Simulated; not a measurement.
# Li_i (7-fold void) (−1) in a 64-atom cell of Li3VO4 (Pmn2_1)

Aim: the structure, spin and electronic states of Li_i (7-fold void) in Li3VO4 (Pmn2_1) with charge −1. The model is a cell of 64 host atoms with 1 Li put in.

Main program and level: unnamed code; plane-wave PAW DFT, PBEsol and r2SCAN; relaxation and single points of a defect supercell at fixed charge in a uniform background.

### Step 1. The structure

The cell holds 65 atoms: 25 Li, 8 V and 32 O. Cell: a = 9.648 Å, b = 9.648 Å, c = 9.648 Å, α = 98.7°, β = 111.7°, γ = 118.7°. It derives from Li3VO4 (space group Pmn2_1). Nearest the centre at fractional (0.656, 0.388, 0.268): Li65 at 0.00 Å, O37 at 2.05 Å, Li4 at 2.06 Å, Li15 at 2.06 Å, O47 at 2.07 Å, O51 at 2.07 Å, Li23 at 2.08 Å, V28 at 2.27 Å. The cell carries charge −1.

The host's dielectric constants go in as inputs: (3.25, 3.13, 3.33) for the electrons alone, (6.65, 6.29, 7.70) with the ions, from a response run on this crystal (DFPT, PBEsol) at that run's own cell.

The cell's shortest repeat is 9.6 Å.

### Step 2. Relaxing the atoms, PBEsol

Each atom starts 0.05 Å or so off its site in a random direction: a symmetric start keeps its symmetry, and would miss off-centre moves and Jahn–Teller distortions. Forces are taken at one point at (¼, ¼, ¼). The cell holds 1 electron more than the neutral one, with a uniform background that keeps it neutral on the whole.

A first try with fixed occupations did not converge (80 cycles in all, 38 s). This run has a Fermi–Dirac width of 0.01 eV.

Input file qm1.relax_smeared/input.yaml:

```yaml
crystal:
  lattice:
    - [-6.28601216, 5.41796067, 4.92165736]
    - [6.28601216, -5.41796067, 4.92165736]
    - [6.28601216, 5.41796067, -4.92165736]
  atoms:
    - { symbol: Li, position: [0.33914451, 0.12883353, 0.45779915] }
    - { symbol: Li, position: [0.33914451, 0.62883353, 0.95779915] }
    - { symbol: Li, position: [0.83914451, 0.12883353, 0.95779915] }
    - { symbol: Li, position: [0.83914451, 0.62883353, 0.45779915] }
    - { symbol: Li, position: [0.42103438, 0.38134536, 0.29220085] }
    - { symbol: Li, position: [0.42103438, 0.88134536, 0.79220085] }
    - { symbol: Li, position: [0.92103438, 0.38134536, 0.79220085] }
    - { symbol: Li, position: [0.92103438, 0.88134536, 0.29220085] }
    - { symbol: Li, position: [0.42103438, 0.12883353, 0.03968902] }
    - { symbol: Li, position: [0.42103438, 0.62883353, 0.53968902] }
    - { symbol: Li, position: [0.92103438, 0.12883353, 0.53968902] }
    - { symbol: Li, position: [0.92103438, 0.62883353, 0.03968902] }
    - { symbol: Li, position: [0.33914451, 0.38134536, 0.71031098] }
    - { symbol: Li, position: [0.33914451, 0.88134536, 0.21031098] }
    - { symbol: Li, position: [0.83914451, 0.38134536, 0.21031098] }
    - { symbol: Li, position: [0.83914451, 0.88134536, 0.71031098] }
    - { symbol: Li, position: [0.08861835, 0.25533765, 0.33328069] }
    - { symbol: Li, position: [0.08861835, 0.75533765, 0.83328069] }
    - { symbol: Li, position: [0.58861835, 0.25533765, 0.83328069] }
    - { symbol: Li, position: [0.58861835, 0.75533765, 0.33328069] }
    - { symbol: Li, position: [0.17205696, 0.25533765, 0.91671931] }
    - { symbol: Li, position: [0.17205696, 0.75533765, 0.41671931] }
    - { symbol: Li, position: [0.67205696, 0.25533765, 0.41671931] }
    - { symbol: Li, position: [0.67205696, 0.75533765, 0.91671931] }
    - { symbol: V, position: [0.08546854, 0.00052658, 0.08494196] }
    - { symbol: V, position: [0.08546854, 0.50052658, 0.58494196] }
    - { symbol: V, position: [0.58546854, 0.00052658, 0.58494196] }
    - { symbol: V, position: [0.58546854, 0.50052658, 0.08494196] }
    - { symbol: V, position: [0.16558462, 0.00052658, 0.66505804] }
    - { symbol: V, position: [0.16558462, 0.50052658, 0.16505804] }
    - { symbol: V, position: [0.66558462, 0.00052658, 0.16505804] }
    - { symbol: V, position: [0.66558462, 0.50052658, 0.66505804] }
    - { symbol: O, position: [0.21519257, 0.1676592, 0.27234663] }
    - { symbol: O, position: [0.21519257, 0.6676592, 0.77234663] }
    - { symbol: O, position: [0.71519257, 0.1676592, 0.77234663] }
    - { symbol: O, position: [0.71519257, 0.6676592, 0.27234663] }
    - { symbol: O, position: [0.41314872, 0.32682811, 0.08632061] }
    - { symbol: O, position: [0.41314872, 0.82682811, 0.58632061] }
    - { symbol: O, position: [0.91314872, 0.32682811, 0.58632061] }
    - { symbol: O, position: [0.91314872, 0.82682811, 0.08632061] }
    - { symbol: O, position: [0.21519257, 0.44284594, 0.54753337] }
    - { symbol: O, position: [0.21519257, 0.94284594, 0.04753337] }
    - { symbol: O, position: [0.71519257, 0.44284594, 0.04753337] }
    - { symbol: O, position: [0.71519257, 0.94284594, 0.54753337] }
    - { symbol: O, position: [0.14531257, 0.44284594, 0.97765337] }
    - { symbol: O, position: [0.14531257, 0.94284594, 0.47765337] }
    - { symbol: O, position: [0.64531257, 0.44284594, 0.47765337] }
    - { symbol: O, position: [0.64531257, 0.94284594, 0.97765337] }
    - { symbol: O, position: [0.14531257, 0.1676592, 0.70246663] }
    - { symbol: O, position: [0.14531257, 0.6676592, 0.20246663] }
    - { symbol: O, position: [0.64531257, 0.1676592, 0.20246663] }
    - { symbol: O, position: [0.64531257, 0.6676592, 0.70246663] }
    - { symbol: O, position: [0.37002561, 0.05452162, 0.81550399] }
    - { symbol: O, position: [0.37002561, 0.55452162, 0.31550399] }
    - { symbol: O, position: [0.87002561, 0.05452162, 0.31550399] }
    - { symbol: O, position: [0.87002561, 0.55452162, 0.81550399] }
    - { symbol: O, position: [0.48901763, 0.05452162, 0.43449601] }
    - { symbol: O, position: [0.48901763, 0.55452162, 0.93449601] }
    - { symbol: O, position: [0.98901763, 0.05452162, 0.93449601] }
    - { symbol: O, position: [0.98901763, 0.55452162, 0.43449601] }
    - { symbol: O, position: [0.49050749, 0.32682811, 0.66367939] }
    - { symbol: O, position: [0.49050749, 0.82682811, 0.16367939] }
    - { symbol: O, position: [0.99050749, 0.32682811, 0.16367939] }
    - { symbol: O, position: [0.99050749, 0.82682811, 0.66367939] }
    - { symbol: Li, position: [0.655866, 0.388351, 0.267515] }
  host:
    repeats: [1, 1, 1]
    atoms:
      - { symbol: Li, position: [0.33914451, 0.12883353, 0.45779915] }
      - { symbol: Li, position: [0.33914451, 0.62883353, 0.95779915] }
      # ... 62 more atoms of the perfect host
total_charge: -1
basis:
  ecutwfc: 420
  xc_grid: 2
hamiltonian:
  xc: pbesol
kpoints:
  mp_grid: { grid: [1, 1, 1], shift: [0.25, 0.25, 0.25] }
scf:
  occupations: { method: fermi_dirac, width: 0.01 }
  max_iter: 80
output:
  forces: true
  charged_corrections:
    epsilon: [3.25, 3.13, 3.33]
    static_epsilon: [6.65, 6.29, 7.7]
    defect_position: [0.655866, 0.388351, 0.267515]
relax:
  f_tol: 0.02
  max_steps: 80
  random_displacement: { amplitude: 0.05, seed: 7269 }
checkpoint:
  write: "../qm1.relax_smeared.run"
  compress: false
  write_wavefunctions: true
  write_every: 100000
```

Started as:

```console
$ dft run input.yaml --threads 4 --pin off --max-ram 7536MiB --backend cpu --events-out ev --progress --plain --runs-dir out
```

Numbers of over 12 decimals in the logs are rounded to 6 here.

The log of the run:

```text
[... repeated set-up lines and file paths are left out, and long positions are rounded to six places ...]
Engine: dft, aarch64-unknown-linux-gnu
Pseudopotentials: kind: paw
Pseudopotential: Li, paw, valence charge 3, recommended cutoff 420 eV (normal), Li.paw
Pseudopotential: V, paw, valence charge 13, recommended cutoff 420 eV (normal), V.paw
Pseudopotential: O, paw, valence charge 6, recommended cutoff 420 eV (normal), O.paw
Functional definition: PBEsol
  exchange = pbesol_x
  correlation = pbesol_c
Crystal: 65 atoms, lattice volume = 670.475 Å³
Basis set: ecut = 420 eV, 13091 PW (Γ), exchange–correlation on 144×144×144 points (8 copies of the dense FFT grid, shifted against one another)
Bands: 251, of which v1, the nominal top of the filled ones, is band 186 counted from 1 (185 counted from 0)
Symmetry: 1 space group operations
k-points: 1
Non-local potential: Li, projectors of the file, l = 0: 3, l = 1: 2, l = 2: 1
Non-local potential: V, projectors of the file, l = 0: 3, l = 1: 2, l = 2: 3, l = 3: 1
Non-local potential: O, projectors of the file, l = 0: 2, l = 1: 2, l = 2: 1
PAW form: soft (Blöchl's): semilocal exchange-correlation on the pseudo side does not see the compensation charge
PAW frozen core: V, regenerated for the run's functional, and the local potential with it (the file was generated under x = pbe(κ = 0.804, μ = 0.219515), c = pbe(β = 0.066725))
PAW frozen core: O, regenerated for the run's functional, and the local potential with it (the file was generated under x = pbe(κ = 0.804, μ = 0.219515), c = pbe(β = 0.066725))
PAW one-centre angular grid: Li, 110 points (default); XC on 64 Gauss nodes
PAW one-centre angular grid: V, 590 points (default); XC on 64 Gauss nodes
PAW one-centre angular grid: O, 110 points (default); XC on 64 Gauss nodes
Initial density: superposition of atomic densities (neutral atoms scaled as one to the charged cell's electrons: chi_scale 0, normalization atom), corrected by the library's trained network
Initial wavefunctions: pseudopotential atomic-orbital guess
Functional: x = pbesol(κ = 0.804, μ = 0.123457), c = pbesol(β = 0.046)
SCF iter   1: F=—  HF=-46166.923308 eV  |F-HF|=—  |Δ(HF+E_count)|=         —  Δρ=4.01e-2  dr2=1.80e1  ethr=1.77e-3  ⟨swp⟩=6.0  Hψ=968  notcnv=0
preconditioner: auto → LDOS  [insulator: Δε(μ)=0.033 eV  Ē_g=11.876 eV  σ=0.010 eV  W_gap=0.68  n_scr=170 (ndim 8)  ℏωp=23.0 eV  f_vac=0.039  D(μ)=53.21/eV (n_scr^D=608)  ε∞_Penn≈4.8  β→1.0]
SCF iter   2: F=—  HF=-46167.523736 eV  |F-HF|=—  |Δ(HF+E_count)|=   6.00e-1  Δρ=5.16e-2  dr2=2.06e1  ethr=1.77e-3  ⟨swp⟩=2.0  Hψ=491  notcnv=0  defer=49
SCF iter   3: F=—  HF=-46167.546000 eV  |F-HF|=—  |Δ(HF+E_count)|=   2.23e-2  Δρ=4.32e-2  dr2=2.03e1  ethr=1.77e-3  ⟨swp⟩=2.0  Hψ=686  notcnv=0  defer=52
SCF iter   4: F=—  HF=-46167.268212 eV  |F-HF|=—  |Δ(HF+E_count)|=   2.78e-1  Δρ=4.12e-2  dr2=1.97e1  ethr=1.77e-3  ⟨swp⟩=7.0  Hψ=645  notcnv=0  defer=49
SCF iter   5: F=—  HF=-46166.778133 eV  |F-HF|=—  |Δ(HF+E_count)|=   4.90e-1  Δρ=4.10e-2  dr2=1.97e1  ethr=1.77e-3  ⟨swp⟩=3.0  Hψ=566  notcnv=0  defer=50
SCF iter   6: F=—  HF=-46166.454233 eV  |F-HF|=—  |Δ(HF+E_count)|=   3.24e-1  Δρ=2.85e-2  dr2=8.90e0  ethr=1.77e-3  ⟨swp⟩=3.0  Hψ=213  notcnv=0  defer=50
SCF iter   7: F=—  HF=-46166.298436 eV  |F-HF|=—  |Δ(HF+E_count)|=   1.56e-1  Δρ=2.77e-2  dr2=9.18e0  ethr=1.77e-3  ⟨swp⟩=2.0  Hψ=208  notcnv=0  defer=50
SCF iter   8: F=—  HF=-46166.492294 eV  |F-HF|=—  |Δ(HF+E_count)|=   1.94e-1  Δρ=3.23e-2  dr2=1.21e1  ethr=1.77e-3  ⟨swp⟩=2.0  Hψ=301  notcnv=0  defer=47
SCF iter   9: F=—  HF=-46166.606349 eV  |F-HF|=—  |Δ(HF+E_count)|=   1.14e-1  Δρ=4.09e-2  dr2=2.01e1  ethr=1.77e-3  ⟨swp⟩=2.0  Hψ=508  notcnv=0  defer=48
SCF iter  10: F=—  HF=-46166.685777 eV  |F-HF|=—  |Δ(HF+E_count)|=   7.94e-2  Δρ=3.88e-2  dr2=1.83e1  ethr=1.77e-3  ⟨swp⟩=2.0  Hψ=211  notcnv=0  defer=48
SCF iter  11: F=—  HF=-46166.264727 eV  |F-HF|=—  |Δ(HF+E_count)|=   4.21e-1  Δρ=3.05e-2  dr2=1.16e1  ethr=1.77e-3  ⟨swp⟩=2.0  Hψ=217  notcnv=0  defer=48
SCF iter  12: F=—  HF=-46166.284537 eV  |F-HF|=—  |Δ(HF+E_count)|=   1.98e-2  Δρ=3.38e-2  dr2=1.46e1  ethr=1.77e-3  ⟨swp⟩=2.0  Hψ=300  notcnv=0  defer=50
SCF iter  13: F=—  HF=-46166.340438 eV  |F-HF|=—  |Δ(HF+E_count)|=   5.59e-2  Δρ=4.25e-2  dr2=2.08e1  ethr=1.77e-3  ⟨swp⟩=2.0  Hψ=212  notcnv=0  defer=50
SCF iter  14: F=—  HF=-46166.258263 eV  |F-HF|=—  |Δ(HF+E_count)|=   8.22e-2  Δρ=3.59e-2  dr2=1.40e1  ethr=1.77e-3  ⟨swp⟩=2.0  Hψ=209  notcnv=0  defer=50
SCF iter  15: F=—  HF=-46166.042677 eV  |F-HF|=—  |Δ(HF+E_count)|=   2.16e-1  Δρ=1.62e-2  dr2=2.84e0  ethr=1.77e-3  ⟨swp⟩=2.0  Hψ=204  notcnv=0  defer=50
SCF iter  16: F=—  HF=-46166.070626 eV  |F-HF|=—  |Δ(HF+E_count)|=   2.79e-2  Δρ=2.55e-2  dr2=8.44e0  ethr=7.63e-4  ⟨swp⟩=2.0  Hψ=293  notcnv=0  defer=46  recentre
SCF iter  17: F=—  HF=-46166.017698 eV  |F-HF|=—  |Δ(HF+E_count)|=   5.29e-2  Δρ=8.56e-3  dr2=7.93e-1  ethr=7.63e-4  ⟨swp⟩=2.0  Hψ=206  notcnv=0  defer=46
SCF iter  18: F=—  HF=-46166.018705 eV  |F-HF|=—  |Δ(HF+E_count)|=   1.01e-3  Δρ=1.42e-2  dr2=2.43e0  ethr=2.13e-4  ⟨swp⟩=4.0  Hψ=211  notcnv=0  defer=46  recentre
SCF iter  19: F=—  HF=-46166.008901 eV  |F-HF|=—  |Δ(HF+E_count)|=   9.80e-3  Δρ=9.89e-3  dr2=1.12e0  ethr=2.13e-4  ⟨swp⟩=2.0  Hψ=303  notcnv=0  defer=45
SCF iter  20: F=—  HF=-46166.000965 eV  |F-HF|=—  |Δ(HF+E_count)|=   7.94e-3  Δρ=4.10e-3  dr2=1.85e-1  ethr=2.13e-4  ⟨swp⟩=1.0  Hψ=206  notcnv=0  defer=45
SCF iter  21: F=—  HF=-46166.003337 eV  |F-HF|=—  |Δ(HF+E_count)|=   2.37e-3  Δρ=5.79e-3  dr2=4.48e-1  ethr=4.97e-5  ⟨swp⟩=3.0  Hψ=220  notcnv=0  defer=45  recentre
SCF iter  22: F=—  HF=-46165.997099 eV  |F-HF|=—  |Δ(HF+E_count)|=   6.24e-3  Δρ=1.91e-3  dr2=3.39e-2  ethr=4.97e-5  ⟨swp⟩=2.0  Hψ=220  notcnv=0  defer=45
SCF iter  23: F=—  HF=-46165.996936 eV  |F-HF|=—  |Δ(HF+E_count)|=   1.64e-4  Δρ=1.70e-3  dr2=2.92e-2  ethr=9.10e-6  ⟨swp⟩=3.0  Hψ=219  notcnv=0  defer=45
SCF iter  24: F=—  HF=-46165.997008 eV  |F-HF|=—  |Δ(HF+E_count)|=   7.20e-5  Δρ=2.05e-3  dr2=5.24e-2  ethr=7.86e-6  ⟨swp⟩=2.0  Hψ=214  notcnv=0  defer=45
SCF iter  25: F=—  HF=-46165.996865 eV  |F-HF|=—  |Δ(HF+E_count)|=   1.43e-4  Δρ=1.70e-3  dr2=3.58e-2  ethr=7.86e-6  ⟨swp⟩=2.0  Hψ=212  notcnv=0  defer=45
SCF iter  26: F=—  HF=-46165.996699 eV  |F-HF|=—  |Δ(HF+E_count)|=   1.66e-4  Δρ=1.33e-3  dr2=1.87e-2  ethr=7.86e-6  ⟨swp⟩=2.0  Hψ=219  notcnv=0  defer=45
SCF iter  27: F=—  HF=-46165.996485 eV  |F-HF|=—  |Δ(HF+E_count)|=   2.14e-4  Δρ=7.06e-4  dr2=5.84e-3  ethr=5.04e-6  ⟨swp⟩=2.0  Hψ=212  notcnv=0  defer=45
[...]
SCF iter  38: F=—  HF=-46165.996189 eV  |F-HF|=—  |Δ(HF+E_count)|=   3.86e-6  Δρ=1.71e-4  dr2=3.68e-4  ethr=8.56e-9  ⟨swp⟩=1.0  Hψ=206  notcnv=0  defer=45  recentre
SCF iter  39: F=—  HF=-46165.996188 eV  |F-HF|=—  |Δ(HF+E_count)|=   8.98e-7  Δρ=1.04e-4  dr2=1.33e-4  ethr=8.56e-9  ⟨swp⟩=1.0  Hψ=206  notcnv=0  defer=45
SCF iter  40: F=—  HF=-46165.996189 eV  |F-HF|=—  |Δ(HF+E_count)|=   7.73e-7  Δρ=5.86e-5  dr2=4.28e-5  ethr=8.56e-9  ⟨swp⟩=1.0  Hψ=206  notcnv=0  defer=45
SCF iter  41: F=-46165.996187 eV  HF=-46165.996189 eV  |F-HF|=1.88e-6  |Δ(HF+E_count)|=   1.45e-7  Δρ=2.43e-5  dr2=4.63e-6  ethr=2.69e-9  ⟨swp⟩=2.0  Hψ=489  notcnv=0
SCF 1 converged in 41 iterations: F = -46165.996187 eV  dr2 = 4.63e-6
  greatest PAW one-centre occupation: 1.000 electrons in one spin orbital (limit 2), on the Li atom at site 14 (counted from 0), in its partial waves of l = 0
relax step   1: F+E_penalty+E_count = -46165.99618695 eV  Δ(F+E_penalty+E_count) = +0.000e0 eV  max|allowed force component| = 4.519e0 eV/Å  Δτ_max = 0.0000 Å  (41 SCF iters, dr2 threshold 1.00e-5 eV, accepted)
[... the SCF cycles and remarks between the steps are left out from here to the last step ...]
relax step   2: F+E_penalty+E_count = -46167.88292595 eV  Δ(F+E_penalty+E_count) = -1.887e0 eV  max|allowed force component| = 2.080e0 eV/Å  Δτ_max = 0.1195 Å  (15 SCF iters, dr2 threshold 1.00e-4 eV, accepted)
relax step   3: F+E_penalty+E_count = -46168.50466809 eV  Δ(F+E_penalty+E_count) = -6.217e-1 eV  max|allowed force component| = 3.055e-1 eV/Å  Δτ_max = 0.1997 Å  (17 SCF iters, dr2 threshold 1.00e-4 eV, accepted)
relax step   4: F+E_penalty+E_count = -46168.52724289 eV  Δ(F+E_penalty+E_count) = -2.257e-2 eV  max|allowed force component| = 1.671e-1 eV/Å  Δτ_max = 0.1253 Å  (17 SCF iters, dr2 threshold 5.83e-6 eV, accepted)
relax step   5: F+E_penalty+E_count = -46168.53385766 eV  Δ(F+E_penalty+E_count) = -6.615e-3 eV  max|allowed force component| = 1.047e-1 eV/Å  Δτ_max = 0.1155 Å  (18 SCF iters, dr2 threshold 1.75e-6 eV, accepted)
relax step   6: F+E_penalty+E_count = -46168.53832912 eV  Δ(F+E_penalty+E_count) = -4.471e-3 eV  max|allowed force component| = 1.362e-2 eV/Å  Δτ_max = 0.0380 Å  (15 SCF iters, dr2 threshold 3.28e-6 eV, accepted)
iter 1 solved again at ethr=7.81e-10 eV; its pass at ethr=3.10e-3 eV (dr2=2.91e-6 eV) is discarded
SCF iter   1: F=—  HF=-46168.538322 eV  |F-HF|=—  |Δ(HF+E_count)|=         —  Δρ=1.80e-5  dr2=2.88e-6  ethr=7.81e-10  ⟨swp⟩=1.0  Hψ=696  notcnv=0  defer=37
SCF iter   2: F=—  HF=-46168.538332 eV  |F-HF|=—  |Δ(HF+E_count)|=   1.00e-5  Δρ=1.51e-5  dr2=1.58e-6  ethr=7.74e-10  ⟨swp⟩=1.0  Hψ=214  notcnv=0  defer=37
SCF iter   3: F=—  HF=-46168.538332 eV  |F-HF|=—  |Δ(HF+E_count)|=   3.32e-7  Δρ=3.71e-5  dr2=4.98e-6  ethr=4.24e-10  ⟨swp⟩=2.0  Hψ=264  notcnv=0  defer=37  recentre
SCF iter   4: F=—  HF=-46168.538332 eV  |F-HF|=—  |Δ(HF+E_count)|=   4.55e-7  Δρ=1.10e-5  dr2=7.40e-7  ethr=4.24e-10  ⟨swp⟩=2.0  Hψ=220  notcnv=0  defer=37
SCF iter   5: F=—  HF=-46168.538332 eV  |F-HF|=—  |Δ(HF+E_count)|=   6.17e-8  Δρ=7.35e-6  dr2=2.60e-7  ethr=1.99e-10  ⟨swp⟩=1.0  Hψ=214  notcnv=0  defer=37
SCF iter   6: F=—  HF=-46168.538332 eV  |F-HF|=—  |Δ(HF+E_count)|=   7.23e-9  Δρ=3.84e-6  dr2=1.04e-7  ethr=7.00e-11  ⟨swp⟩=1.0  Hψ=214  notcnv=0  defer=37
SCF iter   7: F=-46168.538331 eV  HF=-46168.538332 eV  |F-HF|=5.25e-8  |Δ(HF+E_count)|=   9.70e-9  Δρ=2.95e-6  dr2=6.23e-8  ethr=2.69e-11  ⟨swp⟩=2.0  Hψ=442  notcnv=0
SCF 7 converged in 7 iterations: F = -46168.538331 eV  dr2 = 6.23e-8
relax step   7: F+E_penalty+E_count = -46168.53833149 eV  Δ(F+E_penalty+E_count) = -2.367e-6 eV  max|allowed force component| = 1.352e-2 eV/Å  Δτ_max = 0.0000 Å  (7 SCF iters, accepted)
NSCF: frozen V_eff on 1 k-points
the band table was solved once a step of the walk had ended and its energy, with any forces and stress, was formed, with the checks that follow a solve (870 applications of the Hamiltonian). They found nothing against the state; [...]
SCF converged after 7 iterations
Free energy (F): -46168.538331 eV
Harris-Foulkes:  -46168.538332 eV  (|F-HF|=5.25e-8)
Internal energy: -46168.503670 eV  (E = F + TS)
E sigma→0 (E₀):  -46168.521001 eV
Entropy (-TS):   -0.034661 eV (-0.533 meV/atom)
Fermi energy:    7.391211 eV
--- Per-component energies (eV) ---
  E_band       = -4916.725757
  E_kinetic    = 8871.627639
  E_local      = -28849.857562  (includes V_loc(G=0)·N_el)
  E_nonlocal   = 338.165764
  E_hartree    = 11195.407714
  E_xc         = -3652.885318
  E_vxc        = -4680.792715  (∫ρ·V_xc dr)
  E_paw        = -14040.859572  (= ΣΔE_a)
  E_vpaw       = -2986.748457  (= ΣTr[D̂ρ^β])
  E_aug_tail   = 0.081463  (compensation charges beyond the density's cutoff)
  E_ewald      = -20032.510444
  E_core_change = 2.326646  (= ΣΔE_core)
  E_smearing   = -0.034661  (= −TS)
  E_closure    = 0.000000  (closes the sum)
  E_deformation_potential = -15.263239  (in the stress; not in F)
  Σ components = -46168.538331   (vs F -46168.538331, Δ=0.00e0)
--- Forces (eV/Å), atoms counted from 1 ---
  atom   1  Li    -0.00007681     0.00151002    -0.00096553
  atom   2  Li    -0.00242151     0.00151910    -0.00056958
  [... 1 atom left out ...]
  atom   4  Li    -0.00460759    -0.00159212    -0.00010606
  atom   5  Li     0.00362646    -0.00157384     0.00050044
  [... 3 atoms left out ...]
  atom   9  Li    -0.00370792    -0.00151757     0.00021266
  [... 5 atoms left out ...]
  atom  15  Li     0.00449249    -0.00126905    -0.00015674
  [... 7 atoms left out ...]
  atom  23  Li    -0.00000649     0.00007965     0.00120623
  [... 4 atoms left out ...]
  atom  28  V      0.00122962     0.00634306     0.01083909
  [... 8 atoms left out ...]
  atom  37  O      0.00011412    -0.00577118    -0.01352177
  [... 9 atoms left out ...]
  atom  47  O     -0.00583472    -0.00470676     0.00248877
  [... 3 atoms left out ...]
  atom  51  O      0.00613173    -0.00463932     0.00248932
  [... 13 atoms left out ...]
  atom  65  Li     0.00027654    -0.00199823     0.00152674
  max |Σ_I F_I| component: 3.09e-5 eV/Å
--- Charged-cell corrections in eV (Makov–Payne, q = -1.000 e, ε = [6.650, 6.290, 7.700]) ---
  F (periodic)     = -46168.538331  (uncorrected; the corrections below are reported, never added to it)
  E_corr1          = +0.345639  (monopole, q²α_M/2ε̄L, of the cell on which ε is isotropic)
  F Makov-Payne    = -46168.192692  (F + E_corr1; no measured alignment; for a localised charge, not one spread in a band: unchecked)
  no potential alignment in this run, which stands beside a crystal: run the host's input off dft write-host-input, and read the two finished runs by dft place-levels (neither reads a slab, a wire or a sheet, whose cell leaves a vacuum)
--- Band table (eV) ---
  k-point 0: bands = ["-59.4046", "-59.4006", "-59.4006", "-59.3893", [... 243 left out ...] "13.7871", "13.9627", "13.9880", "14.0311"]
--- Relaxed structure (7 steps of the walk, 7 accepted, 0 SCFs on fresh bases) ---
  F+E_penalty+E_count = -46168.53833149 eV   max|allowed force component| = 1.352e-2 eV/Å
  atoms:
    - { symbol: Li, position: [0.333574, 0.123364, 0.456721] }
    - { symbol: Li, position: [0.337917, 0.633659, 0.954087] }
    [... 1 atom left out ...]
    - { symbol: Li, position: [0.859144, 0.660544, 0.471890] }
    - { symbol: Li, position: [0.411560, 0.379265, 0.293621] }
    [... 3 atoms left out ...]
    - { symbol: Li, position: [0.411563, 0.118344, 0.032694] }
    [... 5 atoms left out ...]
    - { symbol: Li, position: [0.859158, 0.387675, 0.199001] }
    [... 7 atoms left out ...]
    - { symbol: Li, position: [0.672194, 0.235393, 0.437207] }
    [... 4 atoms left out ...]
    - { symbol: V, position: [0.589309, 0.509605, 0.080097] }
    [... 8 atoms left out ...]
    - { symbol: O, position: [0.431597, 0.332011, 0.099980] }
    [... 9 atoms left out ...]
    - { symbol: O, position: [0.647556, 0.437136, 0.468004] }
    [... 3 atoms left out ...]
    - { symbol: O, position: [0.647552, 0.179949, 0.210816] }
    [... 13 atoms left out ...]
    - { symbol: Li, position: [0.667659, 0.384347, 0.283703] }
```

Wall time 1.7 min (4 threads of Arm Neoverse V1, shared host); peak memory 1.4 GiB.

(Continued in part 2 of 2.)

[Logs are printed without paths, hosts, clocks, repeated set-up lines and the standing remarks that a program may print on its own settings, such as how far it seeks lower states.]

[Hosts, paths, dates, database ids (printed as entryN), source tags and the programs' standing remarks are cut or masked in the printed files.]

[A defect's name tells the site on which it was built; relaxed atoms can leave that site.]

[For some hosts the program warned that the k-mesh of the response run may be too coarse for force constants and the static dielectric constant; such warnings are not shown here.]
